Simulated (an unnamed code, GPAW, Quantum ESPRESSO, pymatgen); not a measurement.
# How much do settings move the PBEsol cell of TiSb2?, part 2 of 2

A determination of TiSb2 (doi:10.1021/ic070284p, 2007; from the Crystallography Open Database) has the symmetry I4/mcm by its coordinates and, in the standard setting, a = 6.6600 Å, c = 5.8180 Å, at 293 K. Of 1 other database entry left by a screen for date, conditions and known doubts (one for each paper, copies merged, outliers from papers on other subjects dropped), 1 agrees within 0.3 % on the edges; its volume differs by -0.4 %. The calculations give a static lattice, without the thermal and zero-point expansion that the measured cell holds, so a cell somewhat smaller than measured can be the better one. Before PBEsol is judged against this, how far do numerical settings move its result?

Plane-wave DFT relaxations.

So far. Step 2 (PBEsol, the base run): PBEsol: volume error -2.5 %. Step 3 (PBEsol, k-mesh 4×4×4): PBEsol, k-mesh 4×4×4: volume error -2.4 %, against -2.5 % for PBEsol; the edges move by 0.10 % at most.

**4. PBEsol, k-mesh 6×6×6**

Level of this step: DFT, PBEsol, plane waves, PAW files of the set soft_1, scalar-relativistic, no spin, cell and ions relaxed at zero pressure, no thermal or zero-point expansion; PAW set soft_1 (unnamed code).

This run takes the base input with another k-mesh, to see whether the cell has converged in Brillouin-zone sampling.

input.yaml reads:

```yaml
crystal:
  lattice:
    - [-3.33, 3.33, 2.909]
    - [3.33, -3.33, 2.909]
    - [3.33, 3.33, -2.909]
  atoms:
    - { symbol: Ti, position: [0.25, 0.25, 0.0] }
    - { symbol: Ti, position: [0.75, 0.75, 0.0] }
    - { symbol: Sb, position: [0.65156, 0.15156, 0.80312] }
    - { symbol: Sb, position: [0.15156, 0.34844, 0.5] }
    - { symbol: Sb, position: [0.34844, 0.84844, 0.19688] }
    - { symbol: Sb, position: [0.84844, 0.65156, 0.5] }
kpoints:
  mp_grid: { grid: [6, 6, 6] }
scf:
  occupations: { method: fermi_dirac, width: 0.05 }
hamiltonian:
  xc: pbesol
  pseudopotentials: { kind: paw, paw: { folder: soft_1 }, xc_functional: pbe }
relax:
  f_tol: 0.01
  max_steps: 60
  cell: { stress_tol: 0.02 }
output:
  forces: true
  stress: true
```

On the command line:

```console
> dft run input.yaml --threads 4 --pin off --max-ram 10240MiB --backend cpu --events-out ev --progress --plain --runs-dir out
```

Numbers of over 12 decimals in the logs are rounded to 6 here.

The log of the run:

```text
[...]
Crystal: 6 atoms, lattice volume = 129.030 Å³
Basis set: ecut = 420 eV, 2513 PW (Γ), exchange–correlation on 80×80×80 points (8 copies of the dense FFT grid, shifted against one another)
Bands: 51, of which v1, the nominal top of the filled ones, is band 42 counted from 1 (41 counted from 0)
Symmetry: 16 space group operations
[...]
k-points: 30 of 216
[...]
- [3.323303, -3.323303, 2.845776]
    - [3.323303, 3.323303, -2.845776]
  atoms:
    - { symbol: Ti, position: [0.250000, 0.250000, 1.261646672186587e-19] }
    - { symbol: Ti, position: [0.750000, 0.750000, 1.2616466721865838e-19] }
    - { symbol: Sb, position: [0.652898, 0.152898, 0.805796] }
    - { symbol: Sb, position: [0.152898, 0.347102, 0.5] }
    - { symbol: Sb, position: [0.347102, 0.847102, 0.194204] }
    - { symbol: Sb, position: [0.847102, 0.652898, 0.500000] }
[key lines of the parts left out:]
SCF converged after 6 iterations
Free energy (F): -30583.272529 eV
Fermi energy:    14.180652 eV
P = ⅓ Tr σ = 0.0021 GPa (0.021 kbar)
```

The job ended after 21 s (4 threads of Arm Neoverse V1, shared host; peak memory 0.57 GiB; 80 s of CPU time).

Conventional cell: a = 6.6466 Å (-0.20 %), c = 5.6916 Å (-2.17 %); volume 20.953 Å³ an atom.

PBEsol, k-mesh 6×6×6: volume error -2.6 %, against -2.5 % for PBEsol; the edges move by 0.36 % at most.

**5. PBEsol, cutoff 600 eV**

This run takes the base input with another plane-wave cutoff. Stress converges more slowly with the basis than energy does, so cells feel a low cutoff first.

Edit input.yaml of step 4 so:

```diff
@@ -13,3 +13,3 @@
 kpoints:
-  mp_grid: { grid: [6, 6, 6] }
+  mp_grid: { grid: [8, 8, 8] }
 scf:
@@ -26 +26,3 @@
   stress: true
+basis:
+  ecutwfc: 600
```

The log of the run:

```text
[...]
Crystal: 6 atoms, lattice volume = 129.030 Å³
Basis set: ecut = 600 eV, 4263 PW (Γ), exchange–correlation on 90×90×90 points (8 copies of the dense FFT grid, shifted against one another)
Bands: 51, of which v1, the nominal top of the filled ones, is band 42 counted from 1 (41 counted from 0)
Symmetry: 16 space group operations
[...]
k-points: 59 of 512
[...]
cell:  # Å, volume = 125.7606 Å³
    - [-3.317865, 3.317865, 2.856059]
    - [3.317865, -3.317865, 2.856059]
    - [3.317865, 3.317865, -2.856059]
  atoms:
    - { symbol: Ti, position: [0.250000, 0.250000, 0] }
    - { symbol: Ti, position: [0.750000, 0.750000, 0] }
    - { symbol: Sb, position: [0.653054, 0.153054, 0.806108] }
    - { symbol: Sb, position: [0.153054, 0.346946, 0.5] }
    - { symbol: Sb, position: [0.346946, 0.846946, 0.193892] }
    - { symbol: Sb, position: [0.846946, 0.653054, 0.5] }
[key lines of the parts left out:]
SCF converged after 8 iterations
Free energy (F): -30583.288522 eV
Fermi energy:    14.173223 eV
P = ⅓ Tr σ = -0.0105 GPa (-0.105 kbar)
```

It took 55 s on 4 threads; peak memory 0.9 GiB; 3.6 min of CPU time.

Conventional cell: a = 6.6357 Å (-0.36 %), c = 5.7121 Å (-1.82 %); volume 20.960 Å³ an atom.

PBEsol, cutoff 600 eV: volume error -2.5 %, against -2.5 % for PBEsol; the edges move by 0.00 % at most.

**6. PBEsol, k-mesh 10×10×10**

This run takes the base input with another k-mesh, to see whether the cell has converged in Brillouin-zone sampling.

Edit input.yaml of step 5 so:

```diff
@@ -13,3 +13,3 @@
 kpoints:
-  mp_grid: { grid: [8, 8, 8] }
+  mp_grid: { grid: [10, 10, 10] }
 scf:
@@ -26,3 +26 @@
   stress: true
-basis:
-  ecutwfc: 600
```

The log of the run:

```text
[...]
Crystal: 6 atoms, lattice volume = 129.030 Å³
Basis set: ecut = 420 eV, 2513 PW (Γ), exchange–correlation on 80×80×80 points (8 copies of the dense FFT grid, shifted against one another)
Bands: 51, of which v1, the nominal top of the filled ones, is band 42 counted from 1 (41 counted from 0)
Symmetry: 16 space group operations
[...]
k-points: 102 of 1000
[...]
cell:  # Å, volume = 125.7483 Å³
    - [-3.318177, 3.318177, 2.855243]
    - [3.318177, -3.318177, 2.855243]
    - [3.318177, 3.318177, -2.855243]
  atoms:
    - { symbol: Ti, position: [0.250000, 0.250000, 0] }
    - { symbol: Ti, position: [0.75, 0.75, 0] }
    - { symbol: Sb, position: [0.653026, 0.153026, 0.806053] }
    - { symbol: Sb, position: [0.153026, 0.346974, 0.5] }
    - { symbol: Sb, position: [0.346974, 0.846974, 0.193947] }
    - { symbol: Sb, position: [0.846974, 0.653026, 0.5] }
[key lines of the parts left out:]
SCF converged after 6 iterations
Free energy (F): -30583.283515 eV
Fermi energy:    14.158850 eV
P = ⅓ Tr σ = -0.0064 GPa (-0.064 kbar)
```

Elapsed: 61 s, on 4 threads; peak memory 0.81 GiB; 3.9 min of CPU time.

Conventional cell: a = 6.6364 Å (-0.36 %), c = 5.7105 Å (-1.85 %); volume 20.958 Å³ an atom.

PBEsol, k-mesh 10×10×10: volume error -2.5 %, against -2.5 % for PBEsol; the edges move by 0.03 % at most.

**7. Side by side**

| run | Δa (%) | Δc (%) | c/a | ΔV (%) | largest atom shift from the start (Å) | wall time |
| --- | --- | --- | --- | --- | --- | --- |
| PBEsol | -0.36 | -1.82 | 0.8608 | -2.5 | 0.014 | 38 s |
| PBEsol, k-mesh 4×4×4 | -0.36 | -1.72 | 0.8616 | -2.4 | 0.010 | 8.9 s |
| PBEsol, k-mesh 6×6×6 | -0.20 | -2.17 | 0.8563 | -2.6 | 0.013 | 21 s |
| PBEsol, cutoff 600 eV | -0.36 | -1.82 | 0.8608 | -2.5 | 0.014 | 55 s |
| PBEsol, k-mesh 10×10×10 | -0.36 | -1.85 | 0.8605 | -2.5 | 0.014 | 61 s |

The measured c/a is 0.8736. Shifts are changes of fractional coordinates times the final cell. The unnamed code times are on 4 threads of Arm Neoverse V1, shared host.

**8. Results**

```
measured volume                  : 21.505 Å³ an atom
PBEsol, base settings            : 20.961 Å³ an atom (-2.5 %)
range over the runs of the table : -2.6 to -2.4 %
```

In words: Among the runs of the table, settings move the PBEsol volume by 0.1 points at most (PBEsol, k-mesh 4×4×4) and single edges by 0.35 %, against a volume error of -2.5 % in the base run. A denser mesh and a higher cutoff move no edge by more than 0.03 %. Thermal and zero-point motion add to the measured volume, from a few tenths of a percent in stiff or open networks to a few percent in soft salts, soft metals and crystals of the lightest elements. A static lattice lacks it, so the fair target lies below the measured volume, by an amount that wasn't calculated. The other entries differ from the reference by up to 0.4 % in volume. The series held 18 more runs that this account leaves out, of which 6 used unsound settings on purpose and 3 others didn't finish. Their results may lie outside the ranges given here.

[Logs are printed without paths, hosts, clocks, repeated set-up lines and the standing remarks that a program may print on its own settings, such as how far it seeks lower states.]

[Hosts, paths, dates, database ids (printed as entryN), source tags and the programs' standing remarks are cut or masked in the printed files.]

[Quantum ESPRESSO's closing line is left out.]

[This study's Quantum ESPRESSO runs used version 7.5.]
